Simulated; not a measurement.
# SiO2: band edges, effective masses and transport, part 2 of 4

Aim: where do the bands of SiO2 have their extrema, how heavy are electrons and holes, and what Seebeck coefficient follows?

DFT PBEsol, scalar-relativistic, plane waves, PAW; PAW set soft_1.

So far, gap on the ground-state mesh (eV): step 2 (a first look on a coarse mesh) 5.78.

**3. Relaxing the structure**

Band edges move by tens of meV for each per cent of volume, so cell and ions are relaxed before anything is read from the bands.

File input.yaml:

```yaml
crystal:
  lattice:
    - [8.27706003, 0.0, 0.0]
    - [0.0, 4.40433797, 2.4810154021]
    - [0.0, -4.40433797, 2.4810154021]
  atoms:
    - { symbol: Si, position: [0.93732906, 0.66867348, 0.34023657] }
    - { symbol: Si, position: [0.43732906, 0.34023657, 0.66867348] }
    - { symbol: Si, position: [0.56267094, 0.66867348, 0.34023657] }
    - { symbol: Si, position: [0.06267094, 0.34023657, 0.66867348] }
    - { symbol: O, position: [0.0, 0.60341678, 0.60341678] }
    - { symbol: O, position: [0.54331973, 0.03192788, 0.46532553] }
    - { symbol: O, position: [0.25, 0.26123199, 0.57361252] }
    - { symbol: O, position: [0.45668027, 0.46532553, 0.03192788] }
    - { symbol: O, position: [0.75, 0.57361252, 0.26123199] }
    - { symbol: O, position: [0.04331973, 0.46532553, 0.03192788] }
    - { symbol: O, position: [0.5, 0.60341678, 0.60341678] }
    - { symbol: O, position: [0.95668027, 0.03192788, 0.46532553] }
kpoints:
  mp_grid: { grid: [4, 6, 6] }
hamiltonian:
  xc: pbesol
  pseudopotentials: { kind: paw, paw: { folder: soft_1 }, xc_functional: pbe }
scf:
  occupations: { method: gaussian, width: 0.02 }
output:
  forces: true
  stress: true
  eigenvalues: true
  write_density: true
  write_potential: true
  elf: true
  volumetric_format: npy
basis:
  ecutwfc: 600.0
relax:
  adjacent_minimum: "off"
  f_tol: 0.005
  max_steps: 80
  cell: { stress_tol: 0.05 }
```

Launch:

```bash
> dft run input.yaml --threads 8 --pin off --max-ram 16384MiB --backend cpu --events-out ev --progress --plain --runs-dir out
```

Numbers of over 12 decimals in the logs are rounded to 6 here.

Log:

```text
[...]
Crystal: 12 atoms, lattice volume = 180.891 Å³
Basis set: ecut = 600 eV, 6057 PW (Γ), exchange–correlation on 144×90×90 points (8 copies of the dense FFT grid, shifted against one another)
Bands: 44, of which v1, the nominal top of the filled ones, is band 32 counted from 1 (31 counted from 0)
Symmetry: 4 space group operations
[...]
k-points: 39 of 144 (time reversal used)
[...]
SCF iter   1: F=—  HF=-6992.800279 eV  |F-HF|=—  |Δ(HF+E_count)|=         —  Δρ=1.16e-1  dr2=2.20e1  ethr=3.10e-3  ⟨swp⟩=7.3  Hψ=8546  notcnv=0  defer=26
[...]
SCF iter   9: F=-6986.542086 eV  HF=-6986.542086 eV  |F-HF|=2.68e-8  |Δ(HF+E_count)|=   1.35e-6  Δρ=2.16e-6  dr2=8.09e-9  ethr=1.56e-10  ⟨swp⟩=21.7  Hψ=17280  notcnv=0
SCF 1 converged in 9 iterations: F = -6986.542086 eV  dr2 = 8.09e-9
[...]
relax step   1: F+E_penalty+E_count = -6986.54208577 eV  Δ(F+E_penalty+E_count) = +0.000e0 eV  max|allowed force component| = 1.512e-1 eV/Å  Δτ_max = 0.0000 Å  P = +2.338 GPa  Ω = 180.891 Å³  (9 SCF iters, dr2 threshold 1.00e-7 eV, accepted)
Crystal: 12 atoms, lattice volume = 182.201 Å³
Basis set: ecut = 600 eV, 6097 PW (Γ), exchange–correlation on 144×90×90 points (8 copies of the dense FFT grid, shifted against one another)
[...]
iter 1 solved again at ethr=7.09e-6 eV; its pass at ethr=3.10e-3 eV (dr2=4.54e-3 eV) is discarded
[...]
SCF iter   5: F=-6986.555624 eV  HF=-6986.555624 eV  |F-HF|=8.10e-8  |Δ(HF+E_count)|=   3.86e-6  Δρ=1.37e-5  dr2=2.75e-7  ethr=1.87e-9  ⟨swp⟩=15.1  Hψ=16058  notcnv=0
SCF 2 converged in 5 iterations: F = -6986.555624 eV  dr2 = 2.75e-7
relax step   2: F+E_penalty+E_count = -6986.55562415 eV  Δ(F+E_penalty+E_count) = -1.354e-2 eV  max|allowed force component| = 7.967e-2 eV/Å  Δτ_max = 0.0023 Å  P = +1.244 GPa  Ω = 182.201 Å³  energy of the carried Pulay correction = -1.584e-4 eV  (5 SCF iters, dr2 threshold 1.20e-6 eV, accepted)
Crystal: 12 atoms, lattice volume = 183.769 Å³
Basis set: ecut = 600 eV, 6133 PW (Γ), exchange–correlation on 144×90×90 points (8 copies of the dense FFT grid, shifted against one another)
[...]
SCF iter   5: F=-6986.561267 eV  HF=-6986.561267 eV  |F-HF|=9.56e-8  |Δ(HF+E_count)|=   5.54e-6  Δρ=2.16e-5  dr2=6.59e-7  ethr=1.87e-9  ⟨swp⟩=15.3  Hψ=16095  notcnv=0
SCF 3 converged in 5 iterations: F = -6986.561267 eV  dr2 = 6.59e-7
relax step   3: F+E_penalty+E_count = -6986.56126725 eV  Δ(F+E_penalty+E_count) = -5.643e-3 eV  max|allowed force component| = 2.392e-2 eV/Å  Δτ_max = 0.0039 Å  P = +0.007 GPa  Ω = 183.769 Å³  energy of the carried Pulay correction = -3.466e-4 eV  (5 SCF iters, dr2 threshold 1.20e-6 eV, accepted)
[...]
relax step   4: F+E_penalty+E_count = -6986.56156125 eV  Δ(F+E_penalty+E_count) = -2.940e-4 eV  max|allowed force component| = 1.018e-2 eV/Å  Δτ_max = 0.0136 Å  P = +0.009 GPa  Ω = 184.308 Å³  energy of the carried Pulay correction = -4.109e-4 eV  (7 SCF iters, dr2 threshold 3.58e-8 eV, accepted)
[...]
relax step   5: F+E_penalty+E_count = -6986.56159295 eV  Δ(F+E_penalty+E_count) = -3.171e-5 eV  max|allowed force component| = 1.638e-3 eV/Å  Δτ_max = 0.0014 Å  P = -0.000 GPa  Ω = 184.241 Å³  energy of the carried Pulay correction = -4.029e-4 eV  (5 SCF iters, dr2 threshold 6.47e-9 eV, accepted)
[...]
SCF iter   1: F=—  HF=-6986.561723 eV  |F-HF|=—  |Δ(HF+E_count)|=         —  Δρ=3.73e-5  dr2=8.08e-8  ethr=4.94e-7  ⟨swp⟩=4.4  Hψ=14907  notcnv=0
eigensolver tolerance schedule: the retry pair's looser diagonalisation over-reported the residual by 3916.06 of it (diagonalisation noise at 1.66 of the residual, at the tolerance the schedule requests for it); recorded, not acted on — ethr = c·dr2/N_el stays at c = 1.0e-1
[...]
SCF iter   2: F=—  HF=-6986.561958 eV  |F-HF|=—  |Δ(HF+E_count)|=   2.35e-4  Δρ=1.88e-5  dr2=2.18e-8  ethr=1.26e-10  ⟨swp⟩=3.6  Hψ=4208  notcnv=0
[...]
SCF iter   4: F=-6986.562008 eV  HF=-6986.562008 eV  |F-HF|=1.78e-9  |Δ(HF+E_count)|=   2.55e-7  Δρ=2.74e-7  dr2=9.08e-11  ethr=1.00e-12  ⟨swp⟩=7.6  Hψ=11022  notcnv=0
SCF 6 converged in 4 iterations: F = -6986.562008 eV  dr2 = 9.08e-11
relax step   6: F+E_penalty+E_count = -6986.56200845 eV  Δ(F+E_penalty+E_count) = -4.155e-4 eV  max|allowed force component| = 1.638e-3 eV/Å  Δτ_max = 0.0000 Å  P = +0.000 GPa  Ω = 184.241 Å³  stress off target by 3.27e-3 GPa  SCF on the basis re-selected at this cell (its energy is not comparable with the rows above)  (4 SCF iters)
basis re-selected at this cell: Δ(F+E_penalty+E_count) = -4.155e-4 eV, ΔP = +0.001 GPa vs the last step (what re-selecting the basis moved, of the pressure what is left beyond the Pulay correction that the steps carried, after the strain that the cell walked since its last selection, with what the two solves' SCF thresholds leave and, on support functions, any second-order correction that the steps lacked; it is no m [...]
SCF converged after 4 iterations
Free energy (F): -6986.562008 eV
[...]
Internal energy: -6986.562008 eV  (E = F + TS)
E sigma→0 (E₀):  -6986.562008 eV
Fermi energy:    3.450463 eV
[...]
--- Forces (eV/Å), atoms counted from 1 ---
  atom   1  Si     0.00163774     0.00001973    -0.00060915
  atom   2  Si     0.00163774    -0.00001973    -0.00060915
  atom   3  Si    -0.00163774     0.00001973    -0.00060915
  atom   4  Si    -0.00163774    -0.00001973    -0.00060915
  atom   5  O      0.00000000     0.00000000     0.00038055
  atom   6  O      0.00002664     0.00026787     0.00041269
  atom   7  O      0.00000000    -0.00035836     0.00001150
  atom   8  O     -0.00002664    -0.00026787     0.00041269
  atom   9  O     -0.00000000     0.00035836     0.00001150
  atom  10  O      0.00002664    -0.00026787     0.00041269
  atom  11  O      0.00000000     0.00000000     0.00038055
  atom  12  O     -0.00002664     0.00026787     0.00041269
  max |Σ_I F_I| component: 1.76e-6 eV/Å
--- Stress (GPa, compression-positive) ---
        0.003275      -0.000000      -0.000000
       -0.000000      -0.002014      -0.000000
       -0.000000      -0.000000       0.000105
  P = ⅓ Tr σ = 0.0005 GPa (0.005 kbar)
--- Band table (eV; the first three rows and the last of 39) ---
  k-point 0: bands = [... 28 lower, -0.0827, 0.2657, 0.4960, 0.6007, 6.3003, 8.5133, 9.2923, 9.5149, ... 8 higher]
  k-point 1: bands = [... 28 lower, -0.0814, 0.2611, 0.4099, 0.5635, 6.6747, 8.8152, 9.3968, 9.5888, ... 8 higher]
  k-point 2: bands = [... 28 lower, -0.1023, 0.1899, 0.2008, 0.4892, 7.5927, 9.4657, 9.5808, 9.7449, ... 8 higher]
  k-point 38: bands = [... 28 lower, 0.0530, 0.0530, 0.3111, 0.3111, 8.8589, 8.8589, 9.3762, 9.3762, ... 8 higher]
--- Relaxed structure (5 steps of the walk, 5 accepted, 1 SCFs on fresh bases) ---
  F+E_penalty+E_count = -6986.56200845 eV   max|allowed force component| = 1.638e-3 eV/Å   (the final SCF, on the basis selected at the relaxed cell)
  cell:  # Å, volume = 184.2412 Å³
    - [8.332134, 0, 0]
    - [0, 4.415977, 2.503650]
    - [0, -4.415977, 2.503650]
  atoms:
    - { symbol: Si, position: [0.937344, 0.669178, 0.339875] }
    - { symbol: Si, position: [0.437344, 0.339875, 0.669178] }
    - { symbol: Si, position: [0.562656, 0.669178, 0.339875] }
    - { symbol: Si, position: [0.062656, 0.339875, 0.669178] }
    - { symbol: O, position: [0, 0.602342, 0.602342] }
    - { symbol: O, position: [0.541740, 0.031360, 0.463805] }
    - { symbol: O, position: [0.25, 0.262846, 0.578039] }
    - { symbol: O, position: [0.458260, 0.463805, 0.031360] }
    - { symbol: O, position: [0.750000, 0.578039, 0.262846] }
    - { symbol: O, position: [0.041740, 0.463805, 0.031360] }
    - { symbol: O, position: [0.5, 0.602342, 0.602342] }
    - { symbol: O, position: [0.958260, 0.031360, 0.463805] }
```

It took 46 s on 8 threads of Arm Neoverse V2, shared host; peak memory 1.1 GiB; 5.9 min of CPU time.

Step by step:

```csv
step,energy less that of the first step (eV),largest force component (eV/Å),pressure (GPa),volume (Å³)
1,0.0000,0.1512,2.34,180.89
2,-0.0135,0.0797,1.24,182.20
3,-0.0192,0.0239,0.01,183.77
4,-0.0195,0.0102,0.01,184.31
5,-0.0195,0.0016,0.00,184.24
6*,-0.0199,0.0016,0.00,184.24
```

Relaxation steps marked * repeat the geometry before them on a plane-wave basis chosen anew for their cell, so energy and pressure can jump there.

The run keeps the 4 symmetry operations that it works with, so distortions that break them were not tested.

```csv
"conventional cell, symmetrised",before,after,change
a (Å),8.277,8.332,+0.7 %
b (Å),8.809,8.832,+0.3 %
c (Å),4.962,5.007,+0.9 %
volume (Å³/atom),15.07,15.35,+1.9 %
```

The atoms that moved most (Å, as changes of fractional coordinates times the final cell):

```csv
atom,dx,dy,dz,length
O7,0.000,-0.012,0.015,0.020
O9,0.000,0.012,0.015,0.020
O12,0.013,0.004,-0.005,0.015
O8,0.013,-0.004,-0.005,0.015
O6,-0.013,0.004,-0.005,0.015
O10,-0.013,-0.004,-0.005,0.015
O11,0.000,0.000,-0.005,0.005
O5,0.000,0.000,-0.005,0.005
```

The relaxed structure:

```cif
data_structure
_symmetry_space_group_name_H-M 'P 1'
_symmetry_Int_Tables_number 1
_cell_length_a 8.3321
_cell_length_b 5.0763
_cell_length_c 5.0763
_cell_angle_alpha 120.898
_cell_angle_beta 90.000
_cell_angle_gamma 90.000
_cell_volume 184.24
loop_
_atom_site_label
_atom_site_type_symbol
_atom_site_fract_x
_atom_site_fract_y
_atom_site_fract_z
_atom_site_occupancy
Si1 Si 0.93734 0.66918 0.33988 1
Si2 Si 0.43734 0.33988 0.66918 1
Si3 Si 0.56266 0.66918 0.33988 1
Si4 Si 0.06266 0.33988 0.66918 1
O5 O 0.00000 0.60234 0.60234 1
O6 O 0.54174 0.03136 0.46381 1
O7 O 0.25000 0.26285 0.57804 1
O8 O 0.45826 0.46381 0.03136 1
O9 O 0.75000 0.57804 0.26285 1
O10 O 0.04174 0.46381 0.03136 1
O11 O 0.50000 0.60234 0.60234 1
O12 O 0.95826 0.03136 0.46381 1
```

This step gave:

```
free energy                         : -6986.5620 eV
pressure                            : 4.55e-4 GPa
energy per atom                     : -582.2135 eV
volume per atom                     : 15.35 Å³/atom
gap on the ground-state mesh        : 5.700 eV
direct gap on the ground-state mesh : 5.700 eV
```

Electrostatic potential energy in the bc plane of the conventional cell at fractional x = 0.042, with atoms of Si and O within 0.2 Å of it. With pseudopotentials it is smooth inside the atoms' cores, unlike the true potential.

Values in eV, 8 rows by 16 columns, each cell a mean:
```
  8   8   8   5  -1  -6  -2 -23 -32 -21 -28 -28 -11   3   8   8
  7   7   4  -3   2   3   5  -6 -12   0  -5 -16 -34 -22   6   8
  5  -1 -12 -11   1   6   8   8   8   7   6  -4 -28 -18   3   6
 -3 -19 -25 -29  -6   6   8   9   9   8   8   5  -2  -8  -2   0
-32 -21 -28 -28 -11   3   8   8   8   8   8   5  -1  -6  -2 -23
-12   0  -5 -16 -34 -22   6   8   7   7   4  -3   2   3   5  -6
  8   7   6  -4 -28 -18   3   6   5  -1 -12 -11   1   6   8   8
  9   8   8   5  -2  -8  -2   0  -3 -19 -25 -29  -6   6   8   9
```
Columns run along b (8.8 Å; values clipped at the 3rd and 97th percentile), rows up along c (5.0 Å), edges of the conventional cell, whose origin can differ from the input's. Atoms in or near the plane, at fractional coordinates: Si at (0.66, 0.00), Si at (0.16, 0.50), O at (0.78, 0.75), O at (0.28, 0.25).

ELF in the bc plane of the conventional cell at fractional x = 0.042, with atoms of Si and O within 0.2 Å of it. It is the smooth field of the valence electrons, not physical close to the nuclei.

Ten even steps from '_' (0.00) to '@' (0.83), each cell a mean:
```
______..::----::..==%%@@%%@@@@**::--++##**++--..__
____::++**####++::--%%@@%%@@@@++::**@@@@@@@@##--__
____--**%%@@%%**--::**@@@@@@##----%%@@##%%@@%%--__
____::**%%@@%%##--..--##@@%%++..--%%%%++##@@##::__
::..::++%%@@%%**::__..--++==..__::##@@@@@@%%==....
**++--::==**++--..______....____..==##%%%%**::--++
@@@@**::::::::::..________________..::--==::--##%%
%%@@%%--::==******==::________..::::--::::::**@@@@
%%@@%%--==%%@@@@@@%%++..____..--**####**--::**@@@@
@@@@++::**@@%%##@@@@**..____..++##%%%%%%++..--%%@@
@@##::..**@@##++%%@@==______..==%%@@@@%%++....++%%
++--__..++%%@@@@@@##::....::..--##@@@@##==..__::++
..______::++%%@@##==::==****==::--++**==::______..
__________..--==--::++%%@@@@%%--::::::::....______
```
Columns run along b (8.8 Å), rows up along c (5.0 Å), edges of the conventional cell, whose origin can differ from the input's. Atoms in or near the plane, at fractional coordinates: Si at (0.66, 0.00), Si at (0.16, 0.50), O at (0.78, 0.75), O at (0.28, 0.25).

Valence density in the bc plane of the conventional cell at fractional x = 0.042, with atoms of Si and O within 0.2 Å of it. It is the smooth field of the valence electrons, not physical close to the nuclei.

Ten steps, logarithmic in the rise over the least value, from '0' (0.0 e/Å³) to '9' (7.4 e/Å³), each cell a mean:
```
0001122223478864234432100
0002344323478864346764200
0013455322357653357996310
0123565421234422258997410
1123555310011111246886321
3333444210000000124554323
6543233210000000012333345
8753234431000000122322468
8753456753100001234332368
7543468985200002455432246
4322469985210012456431124
1111357874211123455421011
0000135553233333344320000
0000123333356653223321000
```
Columns run along b (8.8 Å), rows up along c (5.0 Å), edges of the conventional cell, whose origin can differ from the input's. Atoms in or near the plane, at fractional coordinates: Si at (0.66, 0.00), Si at (0.16, 0.50), O at (0.78, 0.75), O at (0.28, 0.25).

[end of part 2 of 4]

[Launcher and loader lines and one remark on files are left out of these logs.]

[Logs are printed without paths, hosts, clocks, repeated set-up lines and the standing remarks that a program may print on its own settings, such as how far it seeks lower states.]

[Hosts, paths, dates, database ids (printed as entryN), source tags and the programs' standing remarks are cut or masked in the printed files.]
